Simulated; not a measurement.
# Bands by layer and vacuum level of bilayer T-CdBr2, part 3 of 4

Aim: the bands that angle-resolved photoemission would see on bilayer T-CdBr2, and the vacuum level. Spin–orbit coupling is left out of the bands unless a step names it.

DFT, LDA, plane-wave PAW, default files, scalar-relativistic.

So far, gap on the k-mesh (eV): step 2 (the crystal that the slab is cut from) 2.53.

## 4. Layer-resolved bands, DOS and potential (continued)

Peaks of A(k,E) at the labelled points: for each region the eleven nearest the zero at most, each over 6 % of that point's highest, and the highest may be left out; weight and spread sum the levels within three half widths or 0.3 eV, so near peaks share levels. Peaks of the spectral function, the first 40 of 65 rows:

```csv
point,weight on,E (eV),A (1/eV),weight near the peak,rms spread of levels (eV)
K,total,-3.98,4.373,2,0.014
K,total,-2.76,6.235,6,0.232
K,total,-2.36,6.204,5,0.198
K,total,-0.98,3.249,3,0.146
K,total,-0.7,5.104,4,0.223
K,total,-0.4,3.135,3,0.151
K,total,4.36,4.136,2,0.028
K,top,-3.98,1.334,0.603,0.002
K,top,-2.76,1.895,1.841,0.223
K,top,-2.42,1.911,1.534,0.187
K,top,-0.7,1.734,1.241,0.205
K,top,4.38,1.49,0.7,0.007
K,middle,-3.98,1.68,0.767,0.014
K,middle,-2.78,2.516,1.997,0.221
K,middle,-2.34,2.269,1.843,0.202
K,middle,-0.7,1.977,1.53,0.218
K,middle,-0.4,1.34,1.232,0.153
K,middle,4.36,1.259,0.609,0.028
Γ,total,-3.92,2.33,1,0
Γ,total,-3.4,2.35,1,0
Γ,total,-1.62,2.471,1,0
Γ,total,-0.64,9.496,5,0.069
Γ,total,-0.08,8.087,4,0.06
Γ,total,3,2.255,1,0
Γ,total,3.84,2.279,1,0
Γ,total,5.12,4.321,2,0.005
Γ,top,-3.92,0.714,0.301,0
Γ,top,-3.4,0.875,0.381,0
Γ,top,-1.62,0.799,0.332,0
Γ,top,-0.62,2.432,1.256,0.068
Γ,top,-0.1,2.554,1.79,0.219
Γ,top,3,0.733,0.325,0
Γ,top,3.84,0.84,0.374,0
Γ,top,5.12,1.203,0.554,0.005
Γ,middle,-3.92,0.921,0.407,0
Γ,middle,-3.4,0.587,0.232,0
Γ,middle,-1.62,0.869,0.334,0
Γ,middle,-0.66,4.706,2.48,0.067
Γ,middle,-0.04,3.142,1.508,0.058
Γ,middle,3,0.775,0.345,0
```

The DOS has structure finer than the step of the table below, so its rows give means over 1 eV, whole bins alone (the curve runs from -16.2 to 7.85 eV). Peaks (eV: height): total -13.7: 20.4, -6.9: 41.4, -4.0: 9.05, -0.3: 11.7; Br 4p -4.0: 5.75, -3.0: 3.74, -1.8: 7.50, -0.3: 11.0; Cd 4d -6.9: 39.9; Cd 5s -14.1: 0.536, -4.0: 2.58, 4.2: 3.73; Cd 5p* 5.9: 3.61, 6.9: 4.50, 7.6: 7.40.

* holds the states left over by the projection beside any projected weight of its own. Table of DOS by E, zero at the valence-band maximum; means over each step; values in states/eV/cell:

```csv
E (eV),total,Br 4p,Cd 4d,Cd 5s,Cd 5p*,Br 4s
-15,0.00816,2.9e-5,0,0.00177,0,0.00636
-14,7.02,0.0467,0.132,0.338,0.00175,6.49
-13,0.976,0.00484,0.0267,0.00589,2.4e-4,0.937
-12,0,0,0,0,0,0
-11,0,0,0,0,0,0
-10,0,0,0,0,0,0
-9,0,0,0,0,0,0
-8,0.00293,1.7e-4,0.00275,0,0,0
-7,19.9,0.736,19.0,0.0309,0.0237,0.148
-6,0.0595,8.7e-4,0.0577,2.4e-5,3.0e-5,8.3e-4
-5,0,2.5e-5,0,1.0e-5,0,0
-4,3.89,2.49,0.148,1.06,0.0238,0.175
-3,3.06,2.79,0.0730,0.0617,0.0945,0.0330
-2,5.99,5.64,0.0978,0.0350,0.186,0.0268
-1,6.49,6.14,0.214,0.0160,0.103,0.0115
0,4.57,4.31,0.227,0.00666,0.0297,0.00382
1,0,0,0,0,0,0
2,0,0,0,0,0,0
3,0.139,0.0398,1.2e-4,0.0763,0.00906,0.0139
4,3.59,1.18,0.00279,1.95,0.330,0.122
5,0.421,0.0978,1.9e-4,0.147,0.166,0.00998
6,2.52,0.0720,5.9e-4,0.0509,2.39,0.00656
7,3.80,0.0894,8.7e-4,0.0250,3.68,0.00290
```

Sums over each group's atoms; a table of it gives point samples, which can step over narrow peaks. DOS of the group against E, zero at the valence-band maximum; 7 of 10 lines; values in states/eV:

```csv
E (eV),other layers: Br 4p,other layers: Cd 4d,layer 2: Cd 4d,layer 1: Br 4p,layer 3: Br 4p,other layers: Cd 5s,layer 2: Cd 5s
-16,0,0,0,0,0,0,0
-14,0.0210,0.0171,0.0190,0.00763,0.0137,0.249,0.251
-12,0,0,0,0,0,0,0
-10,0,0,0,0,0,0,0
-8,0,0,0,0,0,0,0
-6,0,0,0,0,0,0,0
-4,2.25,0.145,0.143,0.932,1.30,0.990,0.991
-2,3.06,0.0516,0.0511,1.44,1.48,0.0209,0.0173
0,1.78,0.0937,0.0910,0.779,0.963,0.00174,9.0e-4
2,0,0,0,0,0,0,0
4,0.625,0.00168,0.00160,0.304,0.302,1.05,1.01
6,0.0458,4.3e-4,3.7e-4,0.0237,0.0235,0.0333,0.0382
```

This run's widths, added to any smearing of the DOS itself: Gaussian 0.45 eV, Lorentzian 0.2 eV plus 0.05 an eV of depth. The intensity by binding energy, zero at the valence-band maximum; values in % of the maximum within 13 eV:

```csv
binding energy (eV),21.2 eV,40.8 eV,900 eV,1486.7 eV,9251.7 eV
-1,3.09,0.353,0.662,0.771,1.86
0,53.9,3.55,8.97,10.8,27.6
1,80.6,4.89,12.5,15.2,39.6
2,70.8,3.83,10.9,13.4,36.4
3,39.7,2.74,6.87,8.33,23.1
4,34.5,3.55,7.88,9.53,33.5
5,5.09,3.25,3.68,3.83,6.10
6,9.55,14.4,14.6,14.7,15.7
7,59.1,98.0,97.9,97.9,97.9
8,7.38,11.6,11.6,11.6,12.6
9,1.94,2.78,2.91,2.97,4.34
10,0.947,1.26,1.44,1.53,3.66
11,0.579,0.742,1.08,1.23,5.14
12,-,0.563,1.37,1.76,11.4
13,-,0.895,4.86,6.76,54.7
14,-,1.27,9.03,12.7,107
15,-,0.361,1.82,2.52,20.1
16,-,0.200,0.660,0.879,6.39
```

Maxima picked by a test of local sharpness, so broad peaks and shoulders can be missing; peaks within 0.45 eV of a curve's cut are left out. Valence peaks, by row:

```csv
photon energy (eV),binding energy (eV),height (% of the maximum within 13 eV),main shell,its share (%)
21.2,6.928,60,Cd 4d,86.37
21.2,3.828,37.46,Br 4p,96.92
21.2,1.678,79.08,Br 4p,99.15
21.2,0.4778,100,Br 4p,98.58
40.8,6.928,100,Cd 4d,99.67
40.8,0.4778,6.352,Br 4p,58.7
900,13.68,11.11,Br 4s,90.51
900,6.928,100,Cd 4d,98.51
900,3.878,8.274,Br 4p,60.55
900,1.728,11.92,Br 4p,89.73
900,0.4778,16.3,Br 4p,83.49
1487,13.68,15.64,Br 4s,92.84
1487,6.928,100,Cd 4d,98.06
1487,3.878,10.06,Br 4p,62.55
1487,1.728,14.64,Br 4p,91.22
1487,0.4778,19.79,Br 4p,86.26
9252,13.68,130.4,Br 4s,97.84
9252,6.928,100,Cd 4d,91.42
9252,3.878,35.89,Br 4p,48.79
9252,1.728,39.7,Br 4p,92.93
9252,0.4778,50.83,Br 4p,93.45
```

From the valence-band maximum. Table of planar mean, electrostatic potential by z:

z (Å), planar mean, electrostatic potential (eV) and a bar from the least value:
```
      0.0       7.12 ##############################
      0.5       7.12 ##############################
      1.0       7.12 ##############################
      1.5       7.12 ##############################
      2.0       7.12 ##############################
      2.5       7.12 ##############################
      3.0       7.12 ##############################
      3.5       7.13 ##############################
      4.0       7.13 ##############################
      4.5       7.12 ##############################
      5.0       7.12 ##############################
      5.5       7.09 ##############################
      6.0       6.92 ##############################
      6.5       6.12 ############################
      7.0       1.87 ###################
      7.5      -6.12 ##
      8.0      -6.04 ##
      8.5      -1.60 ###########
      9.0      -3.09 ########
      9.5      -3.19 ########
     10.0      -1.66 ###########
     10.5      -5.95 ##
     11.0      -6.33 #
     11.5       1.61 ##################
     12.0       5.78 ###########################
     12.5       5.56 ###########################
     13.0       0.13 ###############
     13.5      -6.85 
     14.0      -5.18 ####
     14.5      -1.64 ###########
     15.0      -3.42 #######
     15.5      -2.81 #########
     16.0      -1.84 ###########
     16.5      -6.61 #
     17.0      -5.29 ###
     17.5       3.19 ######################
     18.0       6.32 ############################
     18.5       6.96 ##############################
     19.0       7.09 ##############################
     19.5       7.11 ##############################
     20.0       7.12 ##############################
     20.5       7.12 ##############################
     21.0       7.12 ##############################
     21.5       7.12 ##############################
     22.0       7.12 ##############################
     22.5       7.12 ##############################
     23.0       7.12 ##############################
     23.5       7.12 ##############################
     24.0       7.12 ##############################
```

Shapes are the site's partial DOS without matrix elements, which overweights lines from ligand s bands. Table of intensity by emission energy less the core level's binding energy, zero at the valence-band maximum; read off at these points; values in % of the unpolarised maximum:

```csv
emission energy less the core level's binding energy (eV),Br K-beta valence,"Br K-beta valence, E along x","Br K-beta valence, E along y","Br K-beta valence, E along z",Br L3-N1
-16.00,1.47,1.43,1.43,1.53,14.0
-15.50,1.61,1.56,1.56,1.70,21.3
-15.00,1.78,1.71,1.71,1.90,34.8
-14.50,1.97,1.89,1.89,2.14,59.5
-14.00,2.17,2.07,2.07,2.37,91.0
-13.50,2.35,2.25,2.25,2.55,96.0
-13.00,2.51,2.43,2.43,2.68,65.2
-12.50,2.70,2.64,2.64,2.81,37.8
-12.00,2.93,2.90,2.90,3.00,22.8
-11.50,3.24,3.23,3.23,3.26,14.8
-11.00,3.63,3.64,3.64,3.61,10.3
-10.50,4.12,4.15,4.15,4.07,7.61
-10.00,4.75,4.80,4.80,4.65,5.86
-9.50,5.57,5.64,5.64,5.41,4.69
-9.00,6.65,6.76,6.76,6.42,3.92
-8.50,8.11,8.28,8.28,7.78,3.47
-8.00,10.1,10.3,10.3,9.59,3.36
-7.50,12.4,12.6,12.6,11.8,3.76
-7.00,14.6,14.8,14.8,14.0,4.37
-6.50,16.5,16.8,16.8,16.0,3.77
-6.00,19.0,19.2,19.2,18.6,2.74
-5.50,23.1,23.4,23.4,22.6,2.28
-5.00,29.7,30.1,30.1,29.1,2.33
-4.50,39.2,39.6,39.6,38.5,3.05
-4.00,50.4,50.9,50.9,49.5,4.39
-3.50,61.4,62.1,62.1,59.9,4.17
-3.00,72.0,73.1,73.1,69.7,2.81
-2.50,82.7,83.8,83.8,80.7,2.05
-2.00,92.6,92.9,92.9,92.0,1.73
-1.50,98.8,98.1,98.1,100,1.45
-1.25,99.9,98.7,98.7,102,1.30
-1.15,100.0,98.6,98.6,103,1.25
-1.00,99.5,97.8,97.8,103,1.18
-0.50,92.2,90.0,90.0,96.6,0.971
0.00,75.6,73.8,73.8,79.2,0.767
0.50,55.5,54.3,54.3,57.8,0.616
1.00,39.1,38.4,38.4,40.6,0.527
```

Sums over each group's atoms; left-over states aren't shared out by site. Site centres, by row:

```csv
group,element,shell,occupied states,centre of occupied part (eV),centre up to the window's top (eV)
layer 1,Br,4s,1.957,-13.24,-12.89
layer 1,Br,4p,5.543,-1.837,-1.422
layer 2,Cd,5s,0.7783,-6.099,-0.00115
layer 2,Cd,4d,9.989,-6.801,-6.798
layer 3,Br,4s,1.958,-13.27,-12.93
layer 3,Br,4p,5.537,-1.936,-1.521
other layers,Br,4s,3.915,-13.24,-12.9
other layers,Br,4p,11.08,-1.876,-1.463
other layers,Cd,5s,0.7786,-6.084,0.01187
other layers,Cd,4d,9.989,-6.788,-6.784
```

The spectra weight each projected shell by its atomic cross section (Dirac–Hartree–Slater) and angular factor, for unpolarised light with the analyser at 60° from the beam. Broadening, on top of any smearing of the DOS itself: a Gaussian of 0.45 eV and a Lorentzian of 0.2 eV plus 0.05 times the binding energy (full widths), Fermi edge at 20 K. Each atom is damped by exp[−depth/(λ cos θ)], θ = 60° from the normal, λ from the universal curve. Curves are cut 10 eV under the photon energy, above any shell that the free atom's threshold puts out of reach, or at the lower edge of the window: 11.2 eV at 21.2 eV, 16.2 eV at 40.8 eV, 16.2 eV at 900 eV, 16.2 eV at 1486.7 eV and 16.2 eV at 9251.7 eV. A star in tables and legends marks shells that hold the states left over by the projection (0.9 % of the filled ones), a stand-in for orbitals that the files don't project on. Dipole terms alone, which is rough above 3 keV; no background, satellites or final-state effects.

How the area divides among the shells (%):

```csv
shell,21.2 eV,40.8 eV,900 eV,1486.7 eV,9251.7 eV
Br 4s,0.0,0.8,9.5,12.5,45.2
Br 4p,81.1,7.8,21.2,24.3,27.6
Cd 5s,0.0,0.1,0.5,0.7,3.2
Cd 4d,18.8,91.3,68.7,62.4,23.8
```

Cross sections used, in Mb an electron:

```csv
shell,21.2 eV,40.8 eV,900 eV,1486.7 eV,9251.7 eV
Br 4s,-,0.062,0.0031,0.0013,2.9e-5
Br 4p,3.2,0.20,0.0024,8.7e-4,6.5e-6
Cd 5s,0.0084,0.029,8.8e-4,3.6e-4,1.0e-5
Cd 4d,0.96,3.6,0.0091,0.0026,6.4e-6
```

Regions along c: top from 14.4 to 20.7 Å, middle from 10.0 to 14.4 Å.

States with weight above 0.08 nearest the zero at K of the zone, within the window kept, -4.1 to 6.2 eV (levels that the program groups as degenerate share a row):

```csv
E (eV),"weight, total","weight, top","weight, middle"
-2.91,1.00,0.31,0.49
-2.77,1.00,0.24,0.29
-2.75,1.00,0.35,0.50
-2.46,1.00,0.47,0.28
-2.33,1.00,0.14,0.44
-2.31,1.00,0.34,0.33
-1.00,1.00,0.30,0.30
-0.71,1.00,0.68,0.31
-0.68,1.00,0.02,0.47
-0.37,1.00,0.23,0.45
```

States with weight above 0.08 nearest the zero at Γ of the zone, within the window kept, -4.1 to 6.2 eV (levels that the program groups as degenerate share a row):

```csv
E (eV),"weight, total","weight, top","weight, middle"
-3.92,1.00,0.30,0.41
-3.40,1.00,0.38,0.23
-1.61,1.00,0.33,0.33
-0.69,2.00,0.42,1.24
-0.66,1.00,0.29,0.41
-0.54,2.00,0.54,0.82
-0.12,2.00,0.80,0.55
0.00,2.00,0.45,0.96
3.01,1.00,0.33,0.34
3.85,1.00,0.37,0.26
```

States with weight above 0.08 nearest the zero at M of the zone, within the window kept, -4.1 to 6.2 eV (levels that the program groups as degenerate share a row):

```csv
E (eV),"weight, total","weight, top","weight, middle"
-3.48,1.00,0.51,0.33
-3.33,1.00,0.18,0.37
-1.99,1.00,0.22,0.39
-1.77,1.00,0.45,0.34
-1.77,1.00,0.25,0.53
-1.56,1.00,0.30,0.37
-0.64,1.00,0.26,0.33
-0.41,1.00,0.34,0.35
-0.36,1.00,0.34,0.40
-0.14,1.00,0.24,0.48
```

The largest force component on a free atom is 0.081 eV/Å. The relaxation held a dispersion term that this run leaves out, so the two needn't agree; the term doesn't enter the levels.

The run (SCF, states at listed k-points, fields at the nuclei and DOS, LDA, CdBr2, 6 atoms, k-mesh 12×12×1, cutoff 420 eV) took 25 s on 4 threads of Arm Neoverse V1, shared host.

(Continued in part 4 of 4.)

[Logs are printed without paths, hosts, clocks, repeated set-up lines and the standing remarks that a program may print on its own settings, such as how far it seeks lower states.]

[Hosts, paths, dates, database ids (printed as entryN), source tags and the programs' standing remarks are cut or masked in the printed files.]

[Maps of the electrostatic potential energy from the program leave out the sawtooth potential of an applied field or a dipole correction, so their vacuum need not be flat; work functions include it.]
